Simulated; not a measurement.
# V_O (−1) in a 36-atom cell of LaOF (R-3m), part 2 of 2

Aim: the structure, spin and electronic states of V_O in LaOF (R-3m) with charge −1. The model is a cell of 36 host atoms with 1 O taken out.

Plane-wave PAW DFT, PBEsol; relaxation and single points of a defect supercell at fixed charge in a uniform background.

So far: The structure; Relaxation, PBEsol.

## Step 3: Levels and charges at this geometry

Level of this step: plane-wave PAW DFT, PBEsol; single point of a charged defect supercell on the structure relaxed with PBEsol.

The relaxed structure is kept and the sampling changed to a 2×2×2 shifted mesh. This run also reports how far each state near the gap is spread, and the spin density at the nuclei.

The sampling is now a 2×2×2 shifted mesh.

qm1_M1.point/input.yaml reads:

```yaml
crystal:
  checkpoint: "../qm1_M1.relax.run"
  host: checkpoint
total_charge: -1
basis:
  ecutwfc: 420
  xc_grid: 2
hamiltonian:
  xc: pbesol
kpoints:
  mp_grid: { grid: [2, 2, 2], shift: [0.5, 0.5, 0.5] }
magnetization:
  spin_polarized: true
  initial_magnetization: 1
  spin_locking: { lock_magnetization: hard }
scf:
  occupations: { method: fermi_dirac, width: 0.01 }
  max_iter: 60
output:
  forces: true
  eigenvalues: true
  charged_corrections:
    epsilon: [3.78, 3.78, 3.47]
    static_epsilon: [15.02, 15.02, 13.46]
    defect_position: [0.688649, 0.459099, 0.868105]
  eigenstates: { localisation: true }
  populations: true
  efg: {}
checkpoint:
  read: "../qm1_M1.relax.run"
  write: "../qm1_M1.point.run"
  compress: false
  write_wavefunctions: false
  write_every: 100000
```

The run is started by

```sh
$ dft run input.yaml --threads 2 --pin off --max-ram 3768MiB --backend cpu --events-out ev --progress --plain --runs-dir out
```

Numbers of over 12 decimals in the logs are rounded to 6 here.

What it wrote:

```text
[...]
crystal.checkpoint: the structure is that of <dir>, a `relax` run, at its step 9: its result, under pbesol at a charge of -1 e; 35 atoms read, 0 with a starting moment; crystal.structure_sha256 for this input is
La: projections on atomic orbitals take those of the free atom [Kr 4d10] 4f0 5s2 5p6 5d1 6s2, of charge +0.00 (hamiltonian.pseudopotentials.projection_atoms); the dataset's partial waves leave at most 1.9e-5 of an orbital's norm unspanned inside its sphere
La: output.efg is read without spin–orbit coupling, which moves field gradients at and beside such atoms by some per cent and up to a factor of two; PAW files take it under magnetization.noncollinear and magnetization.spin_orbit
[...]
Crystal: 35 atoms, lattice volume = 559.829 Å³
Basis set: ecut = 420 eV, 10937 PW (Γ), exchange–correlation on 108×162×96 points (8 copies of the dense FFT grid, shifted against one another)
Bands: 177, of which v1, the nominal top of the filled ones, is band 142 counted from 1 (141 counted from 0)
Symmetry: 1 space group operations
[...]
k-points: 4 of 8 (time reversal used)
[...]
Stability of the state it starts from, as read at its close in the collinear treatment: not read negative (Ritz values of 1 − χ₀K, real part plus size of imaginary part, from 0.46 to 0.84, by its mixing steps under no symmetry); [...]
Starting moments: Σ|m| = 1 μB on 35 of 35 sites; this step starts from the density that it was given
[...]
iter 1 solved again at ethr=2.98e-5 eV; its pass at ethr=3.10e-3 eV (dr2=8.43e-2 eV) is discarded
[...]
SCF iter  16: F=-89768.742457 eV  HF=-89768.742457 eV  |F-HF|=3.78e-10  |Δ(HF+E_count)|=   6.74e-9  Δρ=3.38e-7 (↑2.92e-7 ↓3.38e-7)  dr2=1.13e-9  dr2_m=2.48e-10  M=1.000 μB ∫|m|=1.220 μB  ethr=1.00e-12  ⟨swp⟩=4.5  Hψ=2738  notcnv=0
SCF 1 converged in 16 iterations: F = -89768.742457 eV  dr2 = 1.13e-9
[...]
SCF converged after 16 iterations
[...]
Magnetization: 1.0000 μB (142.0000 up, 141.0000 down)
Absolute magnetization: 1.2319 μB (∫|ρ↑−ρ↓|, with the PAW one-centre terms)
[...]
Per-site moments (μB) at R_I (Å): [(0.027794, 0.983023), (0.030401, 0.979047), (0.00699457, 0.962709), [... 32 left out ...]
Free energy (F): -89768.742457 eV
[...]
Internal energy: -89768.742457 eV  (E = F + TS)
E sigma→0 (E₀):  -89768.742457 eV
Fermi energy:    12.303967 (↑ 12.307295, ↓ 12.248265) eV
[...]
--- Forces (eV/Å), atoms counted from 1 ---
  atom   1  La    -0.01791026    -0.00238965     0.02646672
  atom   2  La     0.09262314     0.01849232    -0.07026968
  [... 5 atoms left out ...]
  atom   8  La    -0.01078184     0.28442350    -0.09329516
  [... 1 atom left out ...]
  atom  10  O      0.16248584     0.09228424     0.11143726
  atom  11  F      0.02896415     0.02884189     0.00044746
  [... 8 atoms left out ...]
  atom  20  La     0.01323845    -0.03963731    -0.00905221
  [... 1 atom left out ...]
  atom  22  O      0.07081938     0.00730057     0.03947042
  [... 2 atoms left out ...]
  atom  25  La    -0.14163757    -0.08109984    -0.10498660
  atom  26  La     0.17660878    -0.19515104     0.00701666
  atom  27  O      0.01791482     0.22757549     0.07595115
  atom  28  F      0.07063483    -0.04843712     0.11471902
  [... 5 atoms left out ...]
  atom  34  F     -0.04643711     0.02040334    -0.04728710
  [... 1 atom left out ...]
  max |Σ_I F_I| component: 4.98e-6 eV/Å
--- PAW observables at the nuclei: V_zz in 10²¹ V/m², potentials from the cell's mean, atoms counted from 1 ---
  [... 14 lines on atoms farther from the defect left out ...]
  atom   8  La V_zz =    +8.097533   η = 0.5318   by run symmetry: allowed
            electrostatic potential = -9876.780953 V   contact ρ = 2244026.937153 e/Å³   contact ρ_s (e/Å³): all electrons -0.261951, valence -0.215585
  [... 2 lines on atoms farther from the defect left out ...]
  atom  10  O  V_zz =    -1.007230   η = 0.5579   by run symmetry: allowed
[...]
atom  11  F  V_zz =    -0.273756   η = 0.7692   by run symmetry: allowed
[...]
atom  20  La V_zz =    +6.935772   η = 0.2815   by run symmetry: allowed
[...]
atom  22  O  V_zz =    -0.953742   η = 0.6617   by run symmetry: allowed
[...]
atom  25  La V_zz =    +5.093242   η = 0.3311   by run symmetry: allowed
[...]
atom  26  La V_zz =    +6.536725   η = 0.5273   by run symmetry: allowed
[...]
atom  27  O  V_zz =    -1.134592   η = 0.8503   by run symmetry: allowed
[...]
atom  28  F  V_zz =    +0.590552   η = 0.7756   by run symmetry: allowed
[...]
atom  34  F  V_zz =    +0.638324   η = 0.4306   by run symmetry: allowed
[...]
F Makov-Payne    = n/a  (the rows are of the electrons' constant alone; dft place-levels tells what screens the charge)
[...]
--- Band table (eV; the first three rows and the last of 8) ---
[...]
[... further k-points left out ...]
--- Löwdin populations: 35 sites ---
  site symbol       q [e]    m [muB]
     0     La     10.1105     0.0994
     1     La     10.1044     0.1226
  [... 5 atoms left out ...]
     7     La     10.2424     0.0029
  [... 1 atom left out ...]
     9      O      6.5297     0.0018
    10      F      7.4011     0.0043
  [... 8 atoms left out ...]
    19     La     10.2565     0.2050
  [... 1 atom left out ...]
    21      O      6.5046     0.0120
  [... 2 atoms left out ...]
    24     La     10.2336     0.1747
    25     La     10.2503     0.1049
    26      O      6.5113     0.0102
    27      F      7.4124     0.0026
  [... 5 atoms left out ...]
    33      F      7.4089    -0.0008
  [... 1 atom left out ...]
  spilling = 0.002329 (of n_electrons = 283.000000)
```

It took 2.9 min on 2 threads of Arm Neoverse V2, shared host; peak memory 1.7 GiB.

In the SCF lines HF is the Harris–Foulkes energy and dr2 the Hartree energy of the density residual, in eV; the loop may stop once dr2 is under the threshold and the program's other checks hold. Hψ counts applications of the Hamiltonian.

Under PBEsol at a 2×2×2 shifted mesh the largest force component on this structure is 0.28 eV/Å, so it isn't at rest in these settings.

From eigenstates.tsv, first k-point; energies on the run's zero. The participation number counts the atoms that a state is spread over, of 35; bands count from 0.

| spin | band | energy (eV) | occupation | participation | largest share on | share |
| --- | --- | --- | --- | --- | --- | --- |
| down | 135 | 7.715 | 1.00 | 9.8 | O16 | 0.19 |
| down | 136 | 7.763 | 1.00 | 11.7 | O32 | 0.14 |
| down | 137 | 7.806 | 1.00 | 12.4 | O16 | 0.15 |
| down | 138 | 7.846 | 1.00 | 12.0 | O10 | 0.16 |
| down | 139 | 8.083 | 1.00 | 12.2 | O33 | 0.13 |
| down | 140 | 11.943 | 1.00 | 8.3 | La8 | 0.17 |
| down | 141 | 12.548 | 0.00 | 24.6 | La25 | 0.08 |
| down | 142 | 12.681 | 0.00 | 23.3 | La26 | 0.08 |
| down | 143 | 12.766 | 0.00 | 23.7 | La20 | 0.07 |
| down | 144 | 12.860 | 0.00 | 24.3 | La31 | 0.07 |
| down | 145 | 12.964 | 0.00 | 22.1 | La31 | 0.08 |
| up | 136 | 7.753 | 1.00 | 11.6 | O16 | 0.14 |
| up | 137 | 7.792 | 1.00 | 11.9 | O16 | 0.15 |
| up | 138 | 7.835 | 1.00 | 12.0 | O10 | 0.16 |
| up | 139 | 8.071 | 1.00 | 12.0 | O33 | 0.13 |
| up | 140 | 11.798 | 1.00 | 9.2 | La20 | 0.18 |
| up | 141 | 12.108 | 1.00 | 17.6 | La20 | 0.11 |
| up | 142 | 12.565 | 0.00 | 20.3 | La8 | 0.10 |
| up | 143 | 12.695 | 0.00 | 24.4 | La31 | 0.07 |
| up | 144 | 12.820 | 0.00 | 24.3 | La31 | 0.07 |
| up | 145 | 12.924 | 0.00 | 21.9 | La31 | 0.09 |
| up | 146 | 13.051 | 0.00 | 20.0 | La14 | 0.09 |

Under PBEsol at the first k-point of a 2×2×2 shifted mesh, the highest filled state is spin up, spread over 18 of 35 atoms, and the lowest empty one, 0.44 eV above it, is spin down, spread over 25 of 35 atoms.

Valence electrons by atom (Löwdin), nearest atoms first, with the excess over far atoms of the same element, which can also hold differences between inequivalent host sites (the log counts sites from 0):

| atom | distance from the centre (Å) | electrons | excess |
| --- | --- | --- | --- |
| La20 | 2.40 | 10.257 | 0.163 |
| La25 | 2.41 | 10.234 | 0.140 |
| La26 | 2.43 | 10.250 | 0.157 |
| La8 | 2.46 | 10.242 | 0.149 |
| F28 | 2.85 | 7.412 | 0.002 |
| F34 | 2.85 | 7.409 | -0.001 |
| O10 | 2.90 | 6.530 | 0.004 |
| O27 | 2.91 | 6.511 | -0.014 |

The largest moments in the atoms' spheres: La20 0.05, La25 0.04, La7 0.03, La2 0.03, La1 0.03, La26 0.03 μB.

Isotropic hyperfine couplings from the contact spin densities (Fermi contact term with core polarisation, no dipolar part), the largest:

| atom | isotope | distance from the centre (Å) | contact spin density (e/Å³) | A (MHz) |
| --- | --- | --- | --- | --- |
| La20 | 139La | 2.40 | 0.788 | 74.3 |
| La26 | 139La | 2.43 | -0.296 | -27.9 |
| La25 | 139La | 2.41 | 0.264 | 24.9 |
| La8 | 139La | 2.46 | -0.262 | -24.7 |
| F28 | 19F | 2.85 | 0.0286 | 17.8 |
| F11 | 19F | 2.91 | 0.0241 | 15.0 |
| F5 | 19F | 4.99 | 0.0237 | 14.8 |
| F17 | 19F | 4.96 | -0.0222 | -13.9 |
| La19 | 139La | 4.66 | 0.140 | 13.2 |
| La7 | 139La | 4.62 | -0.112 | -10.6 |

From the caveats of place-levels on the PBEsol run of this state at a 2×2×2 shifted mesh, each cut to its opening words:

- charge −1 (1 μB): how wide its charge is, is not read beside other atoms or cores, and a band state would take no correction
- charge −1 (1 μB): its alignment with the host at atomic sites is doubtful: the mean over the far sites moves by -0.0521 eV from their farther parts to their nearer, more than [...]
- charge −1 (1 μB): the host's ions (past the first shell or, of a walk that freed a part, those that it held) aren't shown at rest: they stand up to 0.080 Å off their sites, 0.40 [...]
- charge −1 (1 μB): its displacements don't fall off away from the defect: farther atoms stand 0.033 Å off the host's places

## Step 4: What came out

| Property | Result |
| --- | --- |
| charge | −1 |
| total moment | 1.00 μB, locked in the input |
| energy gained in the first finished relaxation of this state as set up | 1.07 eV, from the randomly displaced start |
| largest displacement from the ideal sites | 0.09 Å |
| atoms nearest to the centre | La 2.40, La 2.41, La 2.43, La 2.46, F 2.85, F 2.85, O 2.90, O 2.91 Å |
| highest filled state at the first k-point | spin up, spread over 18 of 35 atoms |
| lowest empty state at the first k-point | 0.44 eV above it, spin down, spread over 25 of 35 atoms |

**Reading.** At charge −1 the cell relaxes by 1.07 eV from its start (a figure that depends in part on that start) in its first finished relaxation; after the last one (PBEsol) atoms stand up to 0.09 Å from the ideal sites; at the first k-point the highest filled state is spread over 18 of 35 atoms and the lowest empty one lies 0.44 eV above it. place-levels (PBEsol) holds charge −1 at 1 μB, and puts (0/−1) at 4.15 eV above the valence top, with a gap of 4.21 eV. The energy fell by 1.065 eV from the randomly displaced start; against the sites as typed, F17 ends farthest off, by 0.09 Å, once the mean shift is taken out. Under PBEsol the spin or a carrier reads as spread out; as far as it is, those hyperfine couplings shrink as the cell grows and aren't those of a centre alone. Keep in mind: the images are only 7.1 Å apart; PBEsol makes the gap too small and tends to spread out bound carriers; spin–orbit coupling, which can matter with heavy atoms, is left out; force components of up to 0.28 eV/Å remain in a run at the final settings.

[Logs are printed without paths, hosts, clocks, repeated set-up lines and the standing remarks that a program may print on its own settings, such as how far it seeks lower states.]

[Hosts, paths, dates, database ids (printed as entryN), source tags and the programs' standing remarks are cut or masked in the printed files.]

[A defect's name tells the site on which it was built; relaxed atoms can leave that site.]

[For some hosts the program warned that the k-mesh of the response run may be too coarse for force constants and the static dielectric constant; such warnings are not shown here.]
